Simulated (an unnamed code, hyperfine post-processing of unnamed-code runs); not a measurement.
# LiFePO4: working out a paramagnetic 7Li shift

A spin-polarised calculation (DFT, PBEsol+U, plane-wave PAW, default files (PAW set soft_2), collinear spin, scalar-relativistic; the unnamed code) with all Fe moments parallel (S = 2 each) puts a spin density ρ↑ − ρ↓ of 0.001514 e/Å³, counted along the moments, at one Li nucleus (5 Fe through links of 97° (2) and 108 to 113° (3)). Take g = 2, spin-only moments and Θ = 0 K (a pure Curie law); γ/2π of 7Li is 16.5483 MHz/T.

**Task.** Find the contact field, the hyperfine constant and the contact shift at 330 K and 360 K, supposing that the crystal is a paramagnet with these local moments at both.

1. A spin density ρ_s carries a moment density μB ρ_s, and the contact field is B_c = (2μ₀/3) μB ρ_s. For 1 e/Å³ that is 7.769 T, so B_c = 0.01176 T.

2. With H = A S·I summed over the ions, A = γB_c/(2πS) = 16.5483 × 0.01176 / 2 = 0.0973 MHz.

3. In a field B0 the paramagnet reaches only a fraction of saturation, M/M_sat = g μB (S + 1) B0 / [3 k_B (T − Θ)]. At 330 K this is 4.0710e-03 per tesla, or 1.91 % at 4.7 T.

4. The shift is that fraction of B_c over B0, so B0 drops out: δ = 0.01176 × 4.0710e-03 × 10⁶ = 48 ppm at 330 K.

5. At 360 K it scales by (330 − Θ)/(360 − Θ) = 0.917, to 44 ppm.

6. The sign says that the spin at the nucleus is parallel to the Fe moments, as where half-filled orbitals delocalise onto the site. Over this level and the 1 other of the session's ladder with the same moment and an open gap (any hybrids aside), the field runs from 0.0118 to 0.0120 T. Orbital and pseudocontact parts are not included.

The run (unnamed code, SCF and fields at the nuclei, PBEsol+U, spin-polarised, LiFePO4, 28 atoms, k-mesh 5×5×2, cutoff 420 eV) took 4.9 min on 8 threads of Arm Neoverse V1, shared host.

[Hosts, paths, dates, database ids (printed as entryN), source tags and the programs' standing remarks are cut or masked in the printed files.]
